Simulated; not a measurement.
**Collinear magnetic orders of Eu in Fm-3m, not its usual structure**

Does Eu in Fm-3m, not its usual structure prefer parallel or opposed moments?

Program: an electronic-structure code. Level of theory: r²SCAN with U = 3 eV on Eu f; plane-wave spin-polarised DFT, collinear, default PAW files, self-consistent single point. Results are calculated unless marked as measured.

This is not the structure that Eu takes at ambient pressure and room temperature (bcc); it is a model or a phase of other conditions.

## 1. Starting point

Symmetry: Fm-3m, No. 225, cubic system. Conventional cell: a = 5.579 Å, b = 5.579 Å, c = 5.579 Å, α = 90.00°, β = 90.00°, γ = 90.00°. Nearest to Eu lie 12 Eu at 3.94 Å.

## 2. Order 1, typed as ferro +

A self-consistent run from these starting moments shows which magnetic state they lead to.

All moments start parallel, the simplest order.

input.yaml

```yaml
crystal:
  lattice:
    - [0.0, 2.7893026914, 2.7893026914]
    - [2.7893026914, 0.0, 2.7893026914]
    - [2.7893026914, 2.7893026914, 0.0]
  atoms:
    - { symbol: Eu, position: [0.0, 0.0, 0.0], spin: 7.0 }
magnetization:
  spin_polarized: true
kpoints:
  mp_grid: { grid: [10, 10, 10] }
hamiltonian:
  xc: r2scan
  hubbard: { sites: [{ species: Eu, l: f, u_eff: 3.0 }] }
scf:
  occupations: { method: fermi_dirac, width: 0.05 }
checkpoint:
  write: ground.run
  compress: false
  write_wavefunctions: false
  write_every: 100000
output:
  write_density: true
  write_potential: true
  elf: true
  volumetric_format: npy
```

Launch:

```
$ dft run input.yaml --threads 2 --pin off --max-ram 5120MiB --backend cpu --events-out ev --progress --plain --runs-dir out
```

The runs that follow: start 2: antiferro q=(0,0,1/2) +−; run 3 (antiferro q=(0,1/2,1/2) +−); energies of the orders. Settings of the main run: cutoff 500 eV, 10×10×10 k-mesh, Fermi-Dirac occupations, smearing width 0.05 eV, r2SCAN.

What does the calculation give for the largest site moment in that state?

The site moments add up to 7.58 μB, near the cell's 8.20 μB; the rest lies between the atoms. Of the runs that finished, the ferromagnetic state from the start «ferro +» lies lowest, with moments up to 7.58 μB, 8.6 meV a magnetic atom below the next, an antiferromagnetic state. These are free energies at a smearing of 0.05 eV; extrapolated to zero width the step to the next state is 7.29 meV a magnetic atom.

* lowest state found: ferromagnetic (started as ferro +)
* largest site moment in that state: 7.58 μB
* net moment a cell in that state: 8.2 μB
* next state: antiferromagnetic, 8.59 meV a magnetic atom higher

Wall times in the study that this comes from, which may hold more runs than are used here (SCF, r2SCAN+U, spin-polarised, Eu, cutoff 500 eV), all on 2 threads of Arm Neoverse V2, shared host:

| atoms | k-mesh | wall time |
| --- | --- | --- |
| 1 | 10×10×10 | 9.3 s |
| 2 | 10×10×5 | 27 s |
| 2 | 10×5×10 | 32 s |

[Logs and program files are shortened in this print: banners, set-up blocks, solver, clock and traceback lines can be left out without a mark of their own.]

[Logs are printed without paths, hosts, clocks, repeated set-up lines and the standing remarks that a program may print on its own settings, such as how far it seeks lower states.]

[Hosts, paths, dates, database ids (printed as entryN), source tags and the programs' standing remarks are cut or masked in the printed files.]

[Where a cell is said to come from a database of computed structures, the database is the Materials Project.]
